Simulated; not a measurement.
# Angle-resolved view of trilayer T-SnSe2, part 3 of 4

Wanted: the bands by layer, the work function or ionisation potential, and valence spectra of trilayer T-SnSe2.

DFT, PBEsol, plane-wave PAW, default files, scalar-relativistic (the session's first sound run).

So far, gap on the k-mesh (eV): step 2 (the crystal that the slab is cut from) 0.648.

### 4. Bands by layer (continued)

Maxima picked by a test of local sharpness, so broad peaks and shoulders can be missing; peaks within 0.45 eV of a curve's cut are left out. Valence peaks, by row:

```
photon energy (eV)  binding energy (eV)  height (% of the maximum within 13 eV)  main shell  its share (%)
              21.2                7.196                                   12.89       Se 4p          98.66
              21.2                2.746                                   59.61       Se 4p          91.42
              21.2                1.096                                   90.17       Se 4p          98.05
              21.2               0.5958                                     100       Se 4p          98.94
              40.8                21.35                                   854.5       Sn 4d          99.93
              40.8                12.25                                   37.66       Se 4s          60.56
              40.8                7.196                                   22.73       Se 4p          51.49
              40.8                2.746                                   63.18       Se 4p          81.32
              40.8                1.096                                   95.86       Se 4p          92.59
              40.8               0.6458                                     100       Se 4p          93.45
              1487                21.35                                   621.7       Sn 4d          99.83
              1487                12.25                                   81.31       Se 4s          83.58
              1487                7.196                                   36.41       Sn 5s          42.19
              1487                2.796                                   65.46       Se 4p          77.85
              1487                2.096                                   64.59       Se 4p          82.75
              1487                1.096                                   89.55       Se 4p          90.63
              1487               0.5958                                     100       Se 4p           92.9
              8048                21.35                                   128.7       Sn 4d          99.11
              8048                12.25                                     100       Se 4s          92.17
              8048                7.196                                   41.35       Sn 5s          63.93
              8048                2.796                                   38.81       Se 4p          62.81
              8048                1.096                                   46.06       Se 4p          83.77
              8048               0.5958                                   50.15       Se 4p          88.64
              9252                21.35                                   106.8       Sn 4d          98.93
              9252                12.25                                     100       Se 4s          92.56
              9252                7.196                                   41.56       Sn 5s          65.66
              9252                2.796                                   35.98       Se 4p          60.97
              9252                1.146                                   42.04       Se 4p          82.16
              9252               0.5958                                   45.57       Se 4p          87.81
```

The planar mean, electrostatic potential oscillates, so the rows of the table below give means over windows of 2.88 Å about each position, cut where the curve ends. Its maxima inside the range that stand out by 2 % of the span (Å: eV): 9.4: -1.07, 12.4: 3.83, 15.2: -1.06, 18.0: 3.83, 20.9: -1.07. Its minima: 8.7: -4.37, 10.2: -4.39, 14.3: -4.44, 16.0: -4.44, 20.1: -4.39, 21.6: -4.37.

From the valence-band maximum. Table of planar mean, electrostatic potential by z; means over each step:

z (Å), planar mean, electrostatic potential (eV) and a bar from the least value:
```
     1.44       5.70 ##############################
     4.32       5.69 ##############################
     7.20       0.99 #############
    10.08      -2.84 
    12.96      -0.31 #########
    15.84      -2.81 
    18.72      -0.36 #########
    21.60      -2.67 #
    24.48       4.87 ###########################
    27.36       5.70 ##############################
```

Shapes are the site's partial DOS without matrix elements, which overweights lines from ligand s bands. Intensity against emission energy less the core level's binding energy, zero at the valence-band maximum; read off at these points; values in % of the unpolarised maximum:

```
emission energy less the core level's binding energy (eV)  Se K-beta valence  Se K-beta valence, E along x  Se K-beta valence, E along y  Se K-beta valence, E along z  Se L3-N1
                                                    -23.0              0.888                         0.870                         0.870                         0.923      1.33
                                                    -22.0               1.06                          1.03                          1.03                          1.10      1.76
                                                    -21.0               1.17                          1.15                          1.15                          1.22      2.15
                                                    -20.0               1.21                          1.19                          1.19                          1.26      2.44
                                                    -19.0               1.28                          1.26                          1.26                          1.34      3.06
                                                    -18.0               1.43                          1.39                          1.39                          1.50      4.17
                                                    -17.0               1.65                          1.60                          1.60                          1.76      6.17
                                                    -16.0               1.99                          1.91                          1.91                          2.15      10.2
                                                    -15.0               2.50                          2.36                          2.36                          2.76      19.6
                                                    -14.0               3.23                          3.02                          3.02                          3.64      42.8
                                                    -13.0               3.99                          3.76                          3.76                          4.44      81.4
                                                    -12.0               4.61                          4.44                          4.44                          4.93      94.8
                                                    -11.0               5.42                          5.39                          5.39                          5.48      44.2
                                                    -10.0               7.08                          7.22                          7.22                          6.80      19.3
                                                     -9.0               10.4                          10.9                          10.9                          9.53      11.3
                                                     -8.0               16.7                          17.5                          17.5                          14.9      10.2
                                                     -7.0               24.1                          24.4                          24.4                          23.5      13.9
                                                     -6.0               31.0                          30.4                          30.4                          32.0      12.3
                                                     -5.0               44.5                          44.9                          44.9                          43.7      7.89
                                                     -4.0               64.2                          64.6                          64.6                          63.3      7.44
                                                     -3.0               82.8                          81.9                          81.9                          84.5      7.34
                                                     -2.0               96.0                          92.8                          92.8                           103      6.05
                                                     -1.4               99.9                          95.4                          95.4                           109      5.01
                                                     -1.3               99.9                          95.2                          95.2                           109      4.85
                                                     -1.0               97.9                          93.1                          93.1                           108      4.39
                                                      0.0               67.2                          63.2                          63.2                          75.3      2.48
                                                      1.0               33.3                          31.2                          31.2                          37.3      1.31
```

Window up to 4.9 eV. Shell moments, by row:

```
element  shell  occupied states an atom  centre of occupied part (eV)  rms width of occupied part (eV)  centre up to the window's top (eV)  rms width up to the window's top (eV)
     Se     4s                     1.84                        -11.51                            2.815                              -10.68                                  4.428
     Se     4p                    4.395                        -2.627                             2.31                              -1.671                                  2.976
     Sn     5s                    1.322                        -7.746                             2.85                              -4.743                                  4.944
     Sn     5p                    2.083                        -5.438                            4.199                             -0.8452                                  5.715
     Sn     4d                    9.998                        -21.27                            1.001                              -21.27                                  1.037
```

Shapes are the site's partial DOS without matrix elements, which overweights lines from ligand s bands. Emission peaks, by row:

```
                        line  energy (eV)  height (%)
           Se K-beta valence       -1.346         100
Se K-beta valence, E along x       -1.396        95.4
Se K-beta valence, E along y       -1.396        95.4
Se K-beta valence, E along z       -1.296       109.4
                    Se L3-N1        -12.3         100
                    Se L3-N1       -6.646       14.49
```

The spectra weight each projected shell by its atomic cross section (Dirac–Hartree–Slater) and angular factor, for linear light with the analyser at 54.7° from the polarisation. Broadening, on top of any smearing of the DOS itself: a Gaussian of 0.3 eV and a Lorentzian of 0.05 eV plus 0.08 times the binding energy (full widths), Fermi edge at 20 K. Each atom is damped by exp[−depth/(λ cos θ)], θ = 45° from the normal, λ from the universal curve. Curves are cut 10 eV under the photon energy, above any shell that the free atom's threshold puts out of reach, or at the lower edge of the window: 11 eV at 21.2 eV, 23.3 eV at 40.8 eV, 23.3 eV at 1486.7 eV, 23.3 eV at 8047.8 eV and 23.3 eV at 9251.7 eV. Dipole terms alone, which is rough above 3 keV; no background, satellites or final-state effects.

Share of each shell in the spectrum's area (%), by photon energy:

```
shell  21.2 eV  40.8 eV  1486.7 eV  8047.8 eV  9251.7 eV
Se 4s      0.0      2.3        8.4       30.4       33.4
Se 4p     94.7     10.7       13.0       16.6       16.3
Sn 5s      0.1      0.5        1.7        7.9        8.9
Sn 5p      5.3      1.2        1.6        4.1        4.3
Sn 4d      0.0     85.2       75.2       41.1       37.2
```

Cross sections used, in Mb an electron:

```
shell  21.2 eV  40.8 eV  1486.7 eV  8047.8 eV  9251.7 eV
Se 4s        -    0.075     0.0011     3.3e-5     2.4e-5
Se 4p      2.0     0.14     6.9e-4     7.5e-6     4.9e-6
Sn 5s   0.0091    0.048     6.1e-4     2.4e-5     1.8e-5
Sn 5p     0.64    0.081     3.7e-4     7.9e-6     5.4e-6
Sn 4d        -      1.2     0.0037     1.7e-5     1.0e-5
```

Regions along c: top from 20.1 to 26.4 Å, middle from 12.8 to 17.5 Å.

States with weight above 0.08 nearest the zero at K of the zone, within the window kept, -7.6 to 5.2 eV (levels that the program groups as degenerate share a row):

```
E (eV)  weight, total  weight, top  weight, middle
 -4.10           1.00         0.11            0.53
 -3.79           2.00         0.48            0.73
 -3.75           1.00         0.28            0.01
 -3.46           1.00         0.17            0.40
 -2.00           2.00         0.38            0.72
 -1.20           2.00         0.56            0.12
 -0.48           2.00         0.31            0.80
  0.74           1.00         0.14            0.42
  1.47           1.00         0.30            0.03
  2.19           1.00         0.18            0.42
```

States with weight above 0.08 nearest the zero at Γ of the zone, within the window kept, -7.6 to 5.2 eV (levels that the program groups as degenerate share a row):

```
E (eV)  weight, total  weight, top  weight, middle
 -1.47           1.00         0.28            0.10
 -1.03           2.00         0.09            1.29
 -0.92           2.00         0.33            0.29
 -0.79           2.00         0.48            0.52
 -0.60           2.00         0.52            0.87
 -0.48           1.00         0.21            0.31
 -0.42           2.00         0.59            0.11
 -0.33           2.00         0.31            0.73
  0.93           1.00         0.22            0.31
  1.64           1.00         0.28            0.16
```

States with weight above 0.08 nearest the zero at M of the zone, within the window kept, -7.6 to 5.2 eV (levels that the program groups as degenerate share a row):

```
E (eV)  weight, total  weight, top  weight, middle
 -2.26           1.00         0.23            0.33
 -1.76           1.00         0.15            0.38
 -1.10           1.00         0.15            0.49
 -1.09           1.00         0.29            0.06
 -1.04           1.00         0.21            0.32
 -0.71           1.00         0.27            0.02
 -0.41           1.00         0.14            0.42
  0.52           1.00         0.31            0.07
  0.55           1.00         0.18            0.41
  1.03           1.00         0.18            0.45
```

The largest force component on a free atom is 0.084 eV/Å. The relaxation held a dispersion term that this run leaves out, so the two needn't agree; the term doesn't enter the levels.

Measured cost: 36 s on 4 threads of Arm Neoverse V1, shared host (SCF, states at listed k-points, fields at the nuclei and DOS, PBEsol, SnSe2, 9 atoms, k-mesh 12×12×1, cutoff 420 eV).

(Part 3 of 4 ends here.)

[Logs are printed without paths, hosts, clocks, repeated set-up lines and the standing remarks that a program may print on its own settings, such as how far it seeks lower states.]

[Hosts, paths, dates, database ids (printed as entryN), source tags and the programs' standing remarks are cut or masked in the printed files.]

[Maps of the electrostatic potential energy from the program leave out the sawtooth potential of an applied field or a dipole correction, so their vacuum need not be flat; work functions include it.]
